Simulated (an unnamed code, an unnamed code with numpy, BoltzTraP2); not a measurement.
**Strain and the band edges of YCuTe2**

What does a small strain do to the gap and valleys of YCuTe2? The cell was relaxed beforehand at this level; its volume lies 4.9 % under that of the starting entry.

Method: DFT PBEsol, scalar-relativistic, plane waves, PAW, in the unnamed code.

This is a report of a sequence of runs, with most program output left out.

## (1) The starting structure

Symmetry: P3m1, No. 156, trigonal system. Conventional cell: a = 4.289 Å, b = 4.289 Å, c = 6.777 Å, α = 90.00°, β = 90.00°, γ = 120.00°. Nearest to Y lie 6 Te at 3.00 to 3.11 Å. Nearest to Cu lie 4 Te at 2.55 to 2.59 Å. Nearest to Te lie 1 Cu at 2.59 Å and 3 Y at 3.00 Å. Te has 3 Cu at 2.55 Å and 3 Y at 3.11 Å nearest. Farther neighbours and most contacts between anions are not listed.

Structure file:

```
Y Cu Te
1.0
     4.28936    0.00000    0.00000
    -2.14468    3.71469    0.00000
     0.00000    0.00000    6.77695
Y Cu Te
1 1 2
Direct
  0.00000 0.00000 0.99306
  0.33333 0.66667 0.36049
  0.33333 0.66667 0.74235
  0.66667 0.33333 0.27009
```

## (2) Tight relaxation

The runs that follow take small differences, which need a base closer to rest than an ordinary relaxation gives.

Contents of input.yaml:

```yaml
crystal:
  lattice:
    - [4.2893572805, 0.0, 0.0]
    - [-2.1446786403, 3.7146923708, 0.0]
    - [0.0, 0.0, 6.776947199]
  atoms:
    - { symbol: "Y", position: [0.0, 0.0, 0.9930604152] }
    - { symbol: Cu, position: [0.3333333333, 0.6666666667, 0.3604929435] }
    - { symbol: Te, position: [0.3333333333, 0.6666666667, 0.7423525795] }
    - { symbol: Te, position: [0.6666666667, 0.3333333333, 0.2700940619] }
kpoints:
  mp_grid: { grid: [9, 9, 6] }
hamiltonian:
  xc: pbesol
scf:
  occupations: { method: fixed }
output:
  forces: true
  stress: true
  eigenvalues: true
  write_density: true
  write_potential: true
  elf: true
  volumetric_format: npy
relax:
  adjacent_minimum: "off"
  f_tol: 0.001
  max_steps: 60
  cell: { stress_tol: 0.01 }
```

Launch:

```console
dft run input.yaml --threads 2 --pin off --max-ram 5120MiB --backend cpu --events-out ev --progress --plain --runs-dir out
```

It took 27 s on 2 threads of Intel Xeon 6975P-C (Granite Rapids), shared host; peak memory 0.56 GiB.

Little changed from the start: no atom moved by 0.005 Å and no cell edge by 0.1 %.

Numbers from this step:

| Property | Result |
| --- | --- |
| free energy | -24190.4004 eV |
| pressure | -0.003630 GPa |
| energy per atom | -6047.6001 eV |
| volume per atom | 27.00 Å³ |
| VBM k | 0, 0, 0 |
| CBM k | 0, 0.4444, -0.5 |
| gap on the ground-state mesh | 0.4299 eV |
| direct gap on the ground-state mesh | 1.197 eV |

## (3) Curvature at the band edges

Central differences along 13 directions give the curvature at each extremum. Two step lengths are used, which the caption names.

Contents of input.yaml:

```yaml
crystal:
  lattice:
    - [4.2894131807, 0.0, 0.0]
    - [-2.1447065904, 3.7147407818, 0.0]
    - [0.0, 0.0, 6.777282649]
  atoms:
    - { symbol: "Y", position: [0.0, 0.0, 0.9930769028] }
    - { symbol: Cu, position: [0.3333333333, 0.6666666667, 0.3603810683] }
    - { symbol: Te, position: [0.3333333333, 0.6666666667, 0.7423524521] }
    - { symbol: Te, position: [0.6666666667, 0.3333333333, 0.2701895769] }
kpoints:
  mp_grid: { grid: [9, 9, 6] }
hamiltonian:
  xc: pbesol
scf:
  occupations: { method: gaussian, width: 0.01 }
  n_extra_bands: 10
output:
  eigenvalues: true
  eigenstates:
    kpoints:
      - [0.0, -0.5, -0.5]
      - [0.00546145, -0.502730725, -0.5]
      - [0.0, -0.495270245, -0.5]
      - [0.0, -0.5, -0.491370896]
      - [0.003861829, -0.498586473, -0.5]
      - [0.003861829, -0.505275356, -0.5]
      - [0.003861829, -0.501930914, -0.493898302]
      - [0.003861829, -0.501930914, -0.506101698]
      [... 204 more points cut here ...]
checkpoint:
  read: start.run
  write: ck
  compress: false
  write_wavefunctions: false
  write_every: 100000
```

It took 22 s on 2 threads; peak memory 0.74 GiB; 43 s of CPU time.

This step gave:

* gap: 0.391 eV
* least direct gap at the extrema: 1.197 eV

Principal masses from central differences at 0.008 and 0.03 1/Å; none where several bands meet, where no mass tensor could be fitted or where the gap at the point is too small for a parabola; none for the valence maximum, since another band lies close below it and the curvature changes within a few kT or between the two step lengths. Band extrema:

```tsv
band	point	k1	k2	k3	valleys in the zone	degeneracy	E - E_VBM (eV)	direct gap there (eV)	m1 (m_e)	m2 (m_e)	m3 (m_e)	DOS mass of one valley (m_e)	conductivity mass (m_e)	non-parabolicity (1/eV)
conduction	L	0	-0.5	-0.5	3	1	0.391	1.243	0.248	0.359	2.57	0.611	0.416	-
conduction	M	0	-0.5	0	3	1	0.5688	2.116	-	-	-	-	-	-
conduction	A	0	0	-0.5	1	1	1.092	1.73	0.171	0.171	6.66	0.579	0.253	-
valence	Γ	0	0	0	1	1	0	1.197	-	-	-	-	-	-
```

The refined gap is 0.391 eV, 39 meV under the value on the ground-state mesh, which misses an extremum. Spin–orbit coupling is left out, and with these heavy atoms it can move the edges and change the masses.

## (4) Strained cell: uniform, +0.5 %

Uniform scaling of the cell gives the volume potentials and the stiffness against it.

The cell differs from the one that the last finished run ended in (a 4.289 → 4.311 Å, b 4.289 → 4.311 Å, c 6.777 → 6.811 Å).

Contents of input.yaml:

```yaml
crystal:
  lattice:
    - [4.3108602466, 0.0, 0.0]
    - [-2.1554301233, 3.7333144857, 0.0]
    - [0.0, 0.0, 6.8111690622]
  atoms:
    - { symbol: "Y", position: [0.0, 0.0, 0.9930769028] }
    - { symbol: Cu, position: [0.3333333333, 0.6666666667, 0.3603810683] }
    - { symbol: Te, position: [0.3333333333, 0.6666666667, 0.7423524521] }
    - { symbol: Te, position: [0.6666666667, 0.3333333333, 0.2701895769] }
kpoints:
  mp_grid: { grid: [9, 9, 4] }
hamiltonian:
  xc: pbesol
scf:
  occupations: { method: gaussian, width: 0.01 }
  n_extra_bands: 7
output:
  forces: true
  stress: true
  eigenvalues: true
  eigenstates:
    kpoints:
      - [0.5, 0.5, 0.5]
      - [0.0, 0.5, 0.5]
      - [0.5, 0.0, 0.5]
      - [0.5, 0.5, 0.0]
      - [0.0, 0.5, 0.0]
      - [0.5, 0.0, 0.0]
      - [0.0, 0.0, 0.0]
  write_potential: true
  volumetric_format: npy
relax:
  adjacent_minimum: "off"
  f_tol: 0.002
  max_steps: 30
```

Wall time 22 s (2 threads); peak memory 0.53 GiB.

Relaxation path:

```tsv
step	energy less that of the first step (eV)	largest force component (eV/Å)
1	0.0000	0.0571
2	0.0002	0.0795
3	-0.0003	0.0053
4	-0.0003	0.0027
5	-0.0003	0.0012
```

Relaxation step 2 was tried and not accepted.

The run keeps the 6 symmetry operations that it works with, so distortions that break them were not tested.

Final coordinates:

```
Y Cu Te
1.0
     4.31086    0.00000    0.00000
    -2.15543    3.73331    0.00000
     0.00000    0.00000    6.81117
Y Cu Te
1 1 2
Cartesian
  0.0000 0.0000 6.7604
  0.0000 2.4889 2.4587
  0.0000 2.4889 5.0610
  2.1554 1.2444 1.8351
```

From the run's Fermi level; bands 1 to 31 are filled. Levels at the listed points:

```tsv
k1	k2	k3	band 29 (eV)	band 30 (eV)	band 31 (eV)	band 32 (eV)	band 33 (eV)	band 34 (eV)
0.5	0.5	0.5	-2.611	-1.302	-1.07	0.1978	1.988	2.557
0	0.5	0.5	-2.611	-1.302	-1.07	0.1978	1.988	2.557
0.5	0	0.5	-2.611	-1.302	-1.07	0.1978	1.988	2.557
0.5	0.5	0	-2.31	-2.272	-1.756	0.3591	2.601	2.615
0	0.5	0	-2.31	-2.272	-1.756	0.3591	2.601	2.615
0.5	0	0	-2.31	-2.272	-1.756	0.3591	2.601	2.615
0	0	0	-0.2561	-0.2561	-0.2342	0.9524	1.213	1.213
```

The pressure is -0.85 GPa.

First to last step the energy falls by 0.000 eV; the largest move, 0.005 Å, is that of Te4.

## (5) Strained cell: uniform, -0.5 %

The opposite sign, so that central differences cancel the even orders.

The cell differs from the one that the last finished run ended in (a 4.311 → 4.268 Å, b 4.311 → 4.268 Å, c 6.811 → 6.743 Å).

input.yaml: that of step 4 with these lines changed.

```diff
@@ -2,5 +2,5 @@
   lattice:
-    - [4.3108602466, 0.0, 0.0]
-    - [-2.1554301233, 3.7333144857, 0.0]
-    - [0.0, 0.0, 6.8111690622]
+    - [4.2679661148, 0.0, 0.0]
+    - [-2.1339830574, 3.6961670779, 0.0]
+    - [0.0, 0.0, 6.7433962357]
   atoms:
```

It took 24 s on 2 threads; peak memory 0.52 GiB; 46 s of CPU time.

Step by step:

```tsv
step	energy less that of the first step (eV)	largest force component (eV/Å)
1	0.0000	0.0587
2	0.0002	0.0902
3	-0.0003	0.0075
4	-0.0003	0.0034
5	-0.0003	0.0002
```

Relaxation step 2 was tried and not accepted.

The run keeps the 6 symmetry operations that it works with, so distortions that break them were not tested.

The relaxed structure:

```xyz
4
Lattice="4.2680 0.0000 0.0000 -2.1340 3.6962 0.0000 0.0000 0.0000 6.7434" Properties=species:S:1:pos:R:3 pbc="T T T"
Y     0.0000    0.0000    6.7002
Cu    0.0000    2.4641    2.4259
Te    0.0000    2.4641    5.0014
Te    2.1340    1.2321    1.8274
```

From the run's Fermi level; bands 1 to 31 are filled. Levels at the listed points:

```tsv
k1	k2	k3	band 29 (eV)	band 30 (eV)	band 31 (eV)	band 32 (eV)	band 33 (eV)	band 34 (eV)
0.5	0.5	0.5	-2.696	-1.293	-1.062	0.1539	2.056	2.632
0	0.5	0.5	-2.696	-1.293	-1.062	0.1539	2.056	2.632
0.5	0	0.5	-2.696	-1.293	-1.062	0.1539	2.056	2.632
0.5	0.5	0	-2.402	-2.346	-1.767	0.3487	2.698	2.701
0	0.5	0	-2.402	-2.346	-1.767	0.3487	2.698	2.701
0.5	0	0	-2.402	-2.346	-1.767	0.3487	2.698	2.701
0	0	0	-0.2149	-0.2149	-0.1945	1.007	1.222	1.222
```

The pressure is 0.91 GPa.

First to last step the energy falls by 0.000 eV; the largest move, 0.005 Å, is that of Te4.

## (6) Strained cell: along x, +0.5 %

A stretch along x gives the potentials and stresses for that axis.

The cell differs from the one that the last finished run ended in (a 4.268 → 4.311 Å, b 4.268 → 4.295 Å, c 6.743 → 6.777 Å).

input.yaml: that of step 5 with these lines changed.

```diff
@@ -2,5 +2,5 @@
   lattice:
-    - [4.2679661148, 0.0, 0.0]
-    - [-2.1339830574, 3.6961670779, 0.0]
-    - [0.0, 0.0, 6.7433962357]
+    - [4.3108602466, 0.0, 0.0]
+    - [-2.1554301233, 3.7147407818, 0.0]
+    - [0.0, 0.0, 6.777282649]
   atoms:
```

The job ended after 48 s (2 threads; peak memory 0.65 GiB; 95 s of CPU time).

The steps of the relaxation:

```tsv
step	energy less that of the first step (eV)	largest force component (eV/Å)
1	0.0000	0.0287
2	-0.0001	0.0248
3	-0.0001	0.0090
4	-0.0001	0.0029
5	-0.0001	0.0003
```

Forces are held to the 2 operations that the run works with; a distortion that breaks them can't arise in this run.

The relaxed structure:

```xyz
4
Lattice="4.3109 0.0000 0.0000 -2.1554 3.7147 0.0000 0.0000 0.0000 6.7773" Properties=species:S:1:pos:R:3 pbc="T T T"
Y     0.0000    0.0013    6.7299
Cu    0.0000    2.4704    2.4409
Te    0.0000    2.4817    5.0336
Te    2.1554    1.2378    1.8306
```

From the run's Fermi level; bands 1 to 31 are filled. Levels at the listed points:

```tsv
k1	k2	k3	band 29 (eV)	band 30 (eV)	band 31 (eV)	band 32 (eV)	band 33 (eV)	band 34 (eV)
0.5	0.5	0.5	-2.641	-1.3	-1.066	0.1824	2.02	2.566
0	0.5	0.5	-2.638	-1.327	-1.058	0.1844	1.978	2.576
0.5	0	0.5	-2.641	-1.3	-1.066	0.1824	2.02	2.566
0.5	0.5	0	-2.344	-2.296	-1.759	0.3549	2.601	2.646
0	0.5	0	-2.368	-2.301	-1.784	0.3362	2.627	2.637
0.5	0	0	-2.344	-2.296	-1.759	0.3549	2.601	2.646
0	0	0	-0.2646	-0.2407	-0.2198	0.9545	1.196	1.215
```

## (7) Strained cell: along x, -0.5 %

The same strain reversed: the difference of the two runs gives the linear term.

The cell differs from the one that the last finished run ended in (a 4.311 → 4.268 Å, b 4.295 → 4.284 Å, γ 120.1 → 119.9°).

input.yaml: that of step 6 with these lines changed.

```diff
@@ -2,4 +2,4 @@
   lattice:
-    - [4.3108602466, 0.0, 0.0]
-    - [-2.1554301233, 3.7147407818, 0.0]
+    - [4.2679661148, 0.0, 0.0]
+    - [-2.1339830574, 3.7147407818, 0.0]
     - [0.0, 0.0, 6.777282649]
```

It took 50 s on 2 threads; peak memory 0.63 GiB; 98 s of CPU time.

Step by step:

```tsv
step	energy less that of the first step (eV)	largest force component (eV/Å)
1	0.0000	0.0297
2	-0.0001	0.0276
3	-0.0001	0.0097
4	-0.0002	0.0027
5	-0.0002	0.0008
```

Forces are held to the 2 operations that the run works with; a distortion that breaks them can't arise in this run.

The relaxed structure:

```cif
data_structure
_symmetry_space_group_name_H-M 'P 1'
_symmetry_Int_Tables_number 1
_cell_length_a 4.2680
_cell_length_b 4.2841
_cell_length_c 6.7773
_cell_angle_alpha 90.000
_cell_angle_beta 90.000
_cell_angle_gamma 119.876
_cell_volume 107.45
loop_
_atom_site_label
_atom_site_type_symbol
_atom_site_fract_x
_atom_site_fract_y
_atom_site_fract_z
_atom_site_occupancy
Y1 Y 0.99981 0.99963 0.99315 1
Cu2 Cu 0.33417 0.66835 0.36057 1
Te3 Te 0.33262 0.66524 0.74199 1
Te4 Te 0.66673 0.33345 0.27029 1
```

From the run's Fermi level; bands 1 to 31 are filled. Levels at the listed points:

```tsv
k1	k2	k3	band 29 (eV)	band 30 (eV)	band 31 (eV)	band 32 (eV)	band 33 (eV)	band 34 (eV)
0.5	0.5	0.5	-2.67	-1.297	-1.067	0.1694	2.024	2.619
0	0.5	0.5	-2.651	-1.269	-1.075	0.1667	2.068	2.612
0.5	0	0.5	-2.67	-1.297	-1.067	0.1694	2.024	2.619
0.5	0.5	0	-2.366	-2.322	-1.765	0.3524	2.66	2.705
0	0.5	0	-2.343	-2.317	-1.739	0.3708	2.674	2.675
0.5	0	0	-2.366	-2.322	-1.765	0.3524	2.66	2.705
0	0	0	-0.2331	-0.209	-0.2069	1.004	1.21	1.239
```

## (8) Strained cell: along z, +0.5 %

A stretch along z gives the potentials and stresses for that axis.

The cell differs from the one that the last finished run ended in (a 4.268 → 4.289 Å, c 6.777 → 6.811 Å; other edges change by under 0.2 %).

input.yaml: that of step 7 with these lines changed.

```diff
@@ -2,5 +2,5 @@
   lattice:
-    - [4.2679661148, 0.0, 0.0]
-    - [-2.1339830574, 3.7147407818, 0.0]
-    - [0.0, 0.0, 6.777282649]
+    - [4.2894131807, 0.0, 0.0]
+    - [-2.1447065904, 3.7147407818, 0.0]
+    - [0.0, 0.0, 6.8111690622]
   atoms:
```

It took 26 s on 2 threads; peak memory 0.52 GiB; 50 s of CPU time.

From the run's Fermi level; bands 1 to 31 are filled. Levels at the listed points:

```tsv
k1	k2	k3	band 29 (eV)	band 30 (eV)	band 31 (eV)	band 32 (eV)	band 33 (eV)	band 34 (eV)
0.5	0.5	0.5	-2.621	-1.281	-1.075	0.184	2.022	2.605
0	0.5	0.5	-2.621	-1.281	-1.075	0.184	2.022	2.605
0.5	0	0.5	-2.621	-1.281	-1.075	0.184	2.022	2.605
0.5	0.5	0	-2.315	-2.293	-1.744	0.3695	2.658	2.666
0	0.5	0	-2.315	-2.293	-1.744	0.3695	2.658	2.666
0.5	0	0	-2.315	-2.293	-1.744	0.3695	2.658	2.666
0	0	0	-0.2231	-0.2231	-0.2231	1.005	1.226	1.233
```

## (9) Strained cell: along z, -0.5 %

The cell differs from the one that the last finished run ended in (c 6.811 → 6.743 Å).

input.yaml: that of step 8 with these lines changed.

```diff
@@ -4,3 +4,3 @@
     - [-2.1447065904, 3.7147407818, 0.0]
-    - [0.0, 0.0, 6.8111690622]
+    - [0.0, 0.0, 6.7433962357]
   atoms:
```

It took 22 s on 2 threads; peak memory 0.52 GiB.

From the run's Fermi level; bands 1 to 31 are filled. Levels at the listed points:

```tsv
k1	k2	k3	band 29 (eV)	band 30 (eV)	band 31 (eV)	band 32 (eV)	band 33 (eV)	band 34 (eV)
0.5	0.5	0.5	-2.664	-1.315	-1.056	0.1682	2.023	2.583
0	0.5	0.5	-2.664	-1.315	-1.056	0.1682	2.023	2.583
0.5	0	0.5	-2.664	-1.315	-1.056	0.1682	2.023	2.583
0.5	0.5	0	-2.396	-2.324	-1.779	0.3383	2.642	2.647
0	0.5	0	-2.396	-2.324	-1.779	0.3383	2.642	2.647
0.5	0	0	-2.396	-2.324	-1.779	0.3383	2.642	2.647
0	0	0	-0.2485	-0.2485	-0.2063	0.9591	1.202	1.202
```

## (10) Deformation potentials

Levels of different cells share no zero. Differences between bands need none; single edges are taken against the potential at the nuclei and a deep semicore band.

This step: DFT PBEsol, scalar-relativistic, plane waves, PAW (unnamed code with numpy post-processing).

This step gave:

* modulus for uniform scaling (Voigt): 58.6 GPa
* conduction volume potential: -3.318 eV, from the deepest semicore band
* valence volume potential: -6.103 eV, from the deepest semicore band
* longitudinal constants: 100.6, 100.6, 95.3 GPa, along x, y and z of the run's Cartesian frame, ions relaxed
* bulk modulus: 58.5 GPa
* volume deformation potential of the gap: 2.785 eV, dE_gap/dlnV

Central differences at +-0.005; hydro per unit volume strain; mean over a degenerate set; potential at the nuclei: smooth potential under a Gaussian of 0.2 Å, mean over atoms; neither reference gives absolute potentials; axial rows are left out, since a level close to the edge can cross it under strain. Deformation, by row:

```tsv
strain	band	point	kx (Å⁻¹)	ky (Å⁻¹)	kz (Å⁻¹)	dE/d(strain), from the electrostatic potential at the nuclei (eV)	the same from the deepest semicore band (eV)	lowest branch less the mean (eV)	highest branch less the mean (eV)
hydro	conduction	L	-0.732	0.423	-0.464	0.269	-3.318	-	-
hydro	conduction	M	-0.732	0.423	0	-0.847	-4.433	-	-
hydro	valence	Γ	0	0	0	-2.516	-6.103	-	-
```

One per cent more volume, by uniform scaling, moves the gap of 0.39 eV by +28 meV.

## (11) Results

```
modulus for uniform scaling (Voigt)     : 58.6 GPa
conduction volume potential             : -3.318 eV, from the deepest semicore band
valence volume potential                : -6.103 eV, from the deepest semicore band
longitudinal constants                  : 100.6, 100.6, 95.3 GPa, along x, y and z of the run's Cartesian frame, ions relaxed
bulk modulus                            : 58.5 GPa
volume deformation potential of the gap : 2.785 eV, dE_gap/dlnV
```

The gap changes by 2.79 eV per unit of uniform volume strain; no pressure coefficient is given, since the simple scheme used here fails for monoclinic and triclinic cells, for very soft cells and where levels near the edge can cross. Uniform shrinking of the cell narrows the gap. Differences between bands need no reference. Shifts of a single edge depend on the reference, and neither one used here is absolute. Spin–orbit coupling is left out, which can shift and split bands of the heavier elements.

[Launcher and loader lines and one remark on files are left out of these logs.]

[Logs are printed without paths, hosts, clocks, repeated set-up lines and the standing remarks that a program may print on its own settings, such as how far it seeks lower states.]

[Hosts, paths, dates, database ids (printed as entryN), source tags and the programs' standing remarks are cut or masked in the printed files.]
